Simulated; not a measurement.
# Bands, cutoff and cost in G0W0 for Ge3N4 (I-43d), part 2 of 2

How do accuracy and time trade against each other in G0W0 on Ge3N4 (I-43d)?

G0W0 on PBEsol, plane waves, PAW. Known limits of the many-body steps: not at the basis limit; no spin-orbit coupling; coarse k mesh.

So far. Step 4 (743 empty bands, screening to 160 eV): Against the run with 4×4×4 mesh, 345 empty bands, screening to 96 eV, the gap moves by −0.007 eV.

## Step 5: Changing the k mesh: 2×2×2 mesh, 345 empty bands, screening to 96 eV

Only the mesh changes. It samples the long-range screening, which converges on its own terms. Bands and cutoff differ from the step before, so it is read against an earlier run that matches them.

File input.yaml:

```yaml
crystal:
  lattice:
    - [-3.4326, 3.4326, 3.4326]
    - [3.4326, -3.4326, 3.4326]
    - [3.4326, 3.4326, -3.4326]
  atoms:
    - { symbol: Ge, position: [0.25, 0.125, 0.875] }
    - { symbol: Ge, position: [0.875, 0.25, 0.125] }
    - { symbol: Ge, position: [0.75, 0.375, 0.625] }
    - { symbol: Ge, position: [0.625, 0.75, 0.375] }
    - { symbol: Ge, position: [0.125, 0.875, 0.25] }
    - { symbol: Ge, position: [0.375, 0.625, 0.75] }
    - { symbol: "N", position: [0.5552, 0.5552, 0.5552] }
    - { symbol: "N", position: [0.4448, 0.5, 0.0] }
    - { symbol: "N", position: [0.5, 0.0, 0.9448] }
    - { symbol: "N", position: [0.0, 0.4448, 0.5] }
    - { symbol: "N", position: [0.9448, 0.5, 0.0] }
    - { symbol: "N", position: [0.0552, 0.0552, 0.0552] }
    - { symbol: "N", position: [0.0, 0.9448, 0.5] }
    - { symbol: "N", position: [0.5, 0.0, 0.4448] }
kpoints:
  mp_grid: { grid: [2, 2, 2] }
hamiltonian:
  xc: pbesol
scf:
  occupations: { method: fixed }
gw:
  n_empty_bands: 345
  ecut_chi: 96
  qp_bands: [v4, c4]
  qp_kpoints: band_edges
  screening: { model: contour_deformation }
```

The run is started by

```bash
dft run input.yaml --threads 3 --pin off --max-ram 92160MiB --backend cuda --events-out ev --progress --plain --runs-dir out --devices 1 --max-vram 13GiB
```

Numbers of over 12 decimals in the logs are rounded to 6 here.

The log of the run:

```text
GPUs: using 1 of 1 available (devices: 1).
[...]
GPU FFT provider: cuFFT
GPU libraries: cuBLAS 13.8.2, cuFFT 12.4.0, cuSOLVER 12.3.4
Crystal: 14 atoms, lattice volume = 161.782 Å³
Basis set: ecut = 420 eV, 3103 PW (Γ)
Bands: 76, of which v1, the nominal top of the filled ones, is band 62 counted from 1 (61 counted from 0)
Symmetry: 24 space group operations
[...]
k-points: 3 of 8
[...]
0    66     12.8147   -10.9086    -4.2958   -16.0273  0.7829    13.6627    13.6377  root
[...]
2    63     14.8988    -8.1285    -4.6784   -13.4496  0.7851    15.5555    15.5415  root
     2    64     14.8988    -8.1285    -4.6784   -13.4496  0.7851    15.5555    15.5415  root
     2    65     14.8988    -8.1285    -4.6784   -13.4496  0.7851    15.5555    15.5415  root
     2    66     14.8988    -8.1285    -4.6784   -13.4496  0.7851    15.5555    15.5415  root
[key lines of the parts left out:]
SCF converged after 6 iterations
Free energy (F): -28549.988277 eV
Fermi energy:    9.891212 eV
```

The job ended after 9.2 s (1 × NVIDIA H100 80GB HBM3 (shared by 6 runs) with 3 threads of AMD EPYC 7R13 (Zen 3), shared host; peak memory 1.2 GiB; 12 s of CPU time).

Numbers from this step:

| Quantity | Value |
| --- | --- |
| bands summed | 407 |
| RPA ε∞ on this mesh (eigenvalues) | 7.904, 7.904, 7.904 |
| plane waves in the screening matrix | 369 |
| G0W0 gap on the mesh | 2.821 eV |
| k of the valence top | 0, 0, -0.5 |
| k of the conduction bottom | 0, 0, 0 |
| starting gap on the mesh | 1.589 eV |
| least direct G0W0 gap on the computed points | 2.879 eV |

Against the run with 4×4×4 mesh, 345 empty bands, screening to 96 eV, the gap moves by −0.13 eV.

## Step 6: Changing the frequency model: 4×4×4 mesh, 345 empty bands, screening to 96 eV, plasmon pole

A plasmon pole stands in for the full frequency dependence of the screening; this run shows what that costs in accuracy.

Edit input.yaml of step 5 so:

```diff
@@ -21,3 +21,3 @@
 kpoints:
-  mp_grid: { grid: [2, 2, 2] }
+  mp_grid: { grid: [4, 4, 4] }
 hamiltonian:
@@ -31,2 +31,2 @@
   qp_kpoints: band_edges
-  screening: { model: contour_deformation }
+  screening: { model: godby_needs }
```

The log of the run:

```text
GPUs: using 1 of 1 available (devices: 1).
[...]
GPU FFT provider: cuFFT
GPU libraries: cuBLAS 13.8.2, cuFFT 12.4.0, cuSOLVER 12.3.4
Crystal: 14 atoms, lattice volume = 161.782 Å³
Basis set: ecut = 420 eV, 3103 PW (Γ)
Bands: 76, of which v1, the nominal top of the filled ones, is band 62 counted from 1 (61 counted from 0)
Symmetry: 24 space group operations
[...]
k-points: 8 of 64 (time reversal used)
[...]
0    66     12.8111   -11.0835    -4.0125   -16.0340  0.8261    13.7527    13.7491  root
[...]
6    63     14.0660   -10.4138    -4.3510   -15.7318  0.8233    15.0372    15.0330  root
     6    64     14.0660   -10.4138    -4.3510   -15.7318  0.8233    15.0372    15.0330  root
     6    65     14.5219    -9.9584    -4.4001   -15.3083  0.8234    15.4759    15.4717  root
     6    66     14.5219    -9.9584    -4.4001   -15.3083  0.8234    15.4759    15.4717  root
[key lines of the parts left out:]
SCF converged after 7 iterations
Free energy (F): -28550.205093 eV
Fermi energy:    9.875895 eV
```

It took 35 s on 1 × NVIDIA H100 80GB HBM3 (shared by 6 runs) with 3 threads; peak memory 2.3 GiB.

This step gave:

```
bands summed                                 : 407
plasmon-pole fit frequency                   : 32.51 eV
RPA ε∞ on this mesh (eigenvalues)            : 5.882, 5.882, 5.882
plane waves in the screening matrix          : 369
G0W0 gap on the mesh                         : 2.957 eV
k of the valence top                         : 0, 0, -0.5
k of the conduction bottom                   : 0, 0, 0
starting gap on the mesh                     : 1.594 eV
least direct G0W0 gap on the computed points : 3.009 eV
```

Against the run with 4×4×4 mesh, 345 empty bands, screening to 96 eV, the gap moves by +0.003 eV.

## Step 7: Changing the files: 4×4×4 mesh, 345 empty bands, screening to 96 eV, hard PAW files

Other atomic data (hard PAW) test the pseudisation: the cutoff goes from 420 to 870 eV, with the same valence electrons.

Edit input.yaml of step 6 so:

```diff
@@ -24,2 +24,3 @@
   xc: pbesol
+  pseudopotentials: { kind: paw, source: dft }
 scf:
@@ -31,2 +32,2 @@
   qp_kpoints: band_edges
-  screening: { model: godby_needs }
+  screening: { model: contour_deformation }
```

The log of the run:

```text
GPUs: using 1 of 1 available (devices: 1).
[...]
GPU FFT provider: cuFFT
GPU libraries: cuBLAS 13.8.2, cuFFT 12.4.0, cuSOLVER 12.3.4
Crystal: 14 atoms, lattice volume = 161.782 Å³
Basis set: ecut = 870 eV, 9453 PW (Γ)
Bands: 76, of which v1, the nominal top of the filled ones, is band 62 counted from 1 (61 counted from 0)
Symmetry: 24 space group operations
[...]
k-points: 8 of 64 (time reversal used)
[...]
0    66     13.9764   -11.0860    -4.0271   -16.0311  0.8077    14.9048    14.8944  root
[...]
6    63     15.2306   -10.3653    -4.3785   -15.6720  0.8017    16.1717    16.1587  root
     6    64     15.2306   -10.3653    -4.3785   -15.6720  0.8017    16.1717    16.1587  root
     6    65     15.6832    -9.9958    -4.4302   -15.3462  0.8005    16.6167    16.6034  root
     6    66     15.6832    -9.9958    -4.4302   -15.3462  0.8005    16.6167    16.6034  root
[key lines of the parts left out:]
SCF converged after 8 iterations
Free energy (F): -28573.836378 eV
Fermi energy:    11.033712 eV
```

Elapsed: 76 s, on 1 × NVIDIA H100 80GB HBM3 (shared by 6 runs) with 3 threads; peak memory 2.2 GiB.

Numbers from this step:

| Item | Value |
| --- | --- |
| bands summed | 407 |
| RPA ε∞ on this mesh (eigenvalues) | 5.862, 5.862, 5.862 |
| plane waves in the screening matrix | 369 |
| G0W0 gap on the mesh | 2.976 eV |
| k of the valence top | 0, 0, -0.5 |
| k of the conduction bottom | 0, 0, 0 |
| starting gap on the mesh | 1.612 eV |
| least direct G0W0 gap on the computed points | 3.027 eV |

Against the run with 4×4×4 mesh, 345 empty bands, screening to 96 eV, the gap moves by +0.02 eV.

## Step 8: The runs together

Times are wall times on 1 × NVIDIA H100 80GB HBM3 (shared by 6 runs) with 3 threads of AMD EPYC 7R13 (Zen 3), shared host, good to a factor of about two.

| mesh | files | frequency | bands summed | cutoff (eV) | start (eV) | G0W0 (eV) | time | host memory (GiB) |
| --- | --- | --- | --- | --- | --- | --- | --- | --- |
| 4×4×4 | default PAW | contour deformation | 184 | 48 | 1.594 | 2.777 | 23 s | 1.2 |
| 4×4×4 | default PAW | contour deformation | 407 | 96 | 1.594 | 2.954 | 41 s | 1.6 |
| 4×4×4 | default PAW | contour deformation | 805 | 160 | 1.594 | 2.946 | 87 s | 2.6 |
| 2×2×2 | default PAW | contour deformation | 407 | 96 | 1.589 | 2.821 | 9.2 s | 1.2 |
| 4×4×4 | default PAW | plasmon pole | 407 | 96 | 1.594 | 2.957 | 35 s | 2.3 |
| 4×4×4 | hard PAW | contour deformation | 407 | 96 | 1.612 | 2.976 | 76 s | 2.2 |

The parts of the quasiparticle energy at the two band edges (eV; QP = start + Σx + Σc − Vxc):

| run | edge | start | Σx | Σc | Vxc | Z | QP |
| --- | --- | --- | --- | --- | --- | --- | --- |
| 184 bands | valence top | 9.88 | -22.26 | 4.14 | -18.12 | 0.77 | 9.87 |
| 184 bands | conduction bottom | 11.47 | -13.27 | -3.42 | -17.87 | 0.81 | 12.65 |
| 407 bands | valence top | 9.88 | -22.26 | 3.74 | -18.12 | 0.76 | 9.48 |
| 407 bands | conduction bottom | 11.47 | -13.27 | -3.64 | -17.87 | 0.80 | 12.43 |
| 805 bands | valence top | 9.88 | -22.26 | 3.46 | -18.12 | 0.76 | 9.19 |
| 805 bands | conduction bottom | 11.47 | -13.27 | -3.93 | -17.87 | 0.80 | 12.14 |

## Step 9: Outcome

```
184 bands, 48 eV  : 2.777 eV
407 bands, 96 eV  : 2.954 eV
805 bands, 160 eV : 2.946 eV
mesh and start    : 4×4×4, PBEsol
```

From 184 to 805 bands the gap moves by +0.17 eV while the time grows 3.7-fold. Σc changes by −0.68 eV at the valence top and −0.51 eV at the conduction bottom, so the levels themselves move more than the gap between them. The gap turns back along the series, so no limit is drawn from it. On the 2×2×2 mesh in place of 4×4×4 the gap differs by −0.13 eV, of which −0.01 eV is already in the start. The plasmon-pole model gives +0.003 eV against contour deformation, 0 % of the correction. Hard PAW files move the gap by +0.02 eV at equal bands and cutoff, +0.02 eV of it in the start. The many-body steps are scalar-relativistic: spin-orbit coupling is not in them.

[Paths, hosts, dates, memory and timing lines, banners, echoed tables and standing remarks are left out of the program output.]

[Logs are printed without paths, hosts, clocks, repeated set-up lines and the standing remarks that a program may print on its own settings, such as how far it seeks lower states.]

[Runs of the session that timed out or met a known fault of the program may be left out.]

[Cells called generated may have been cut or substituted from an entry of the Crystallography Open Database or the Materials Project.]

[Hosts, paths, dates, database ids (printed as entryN), source tags and the programs' standing remarks are cut or masked in the printed files.]
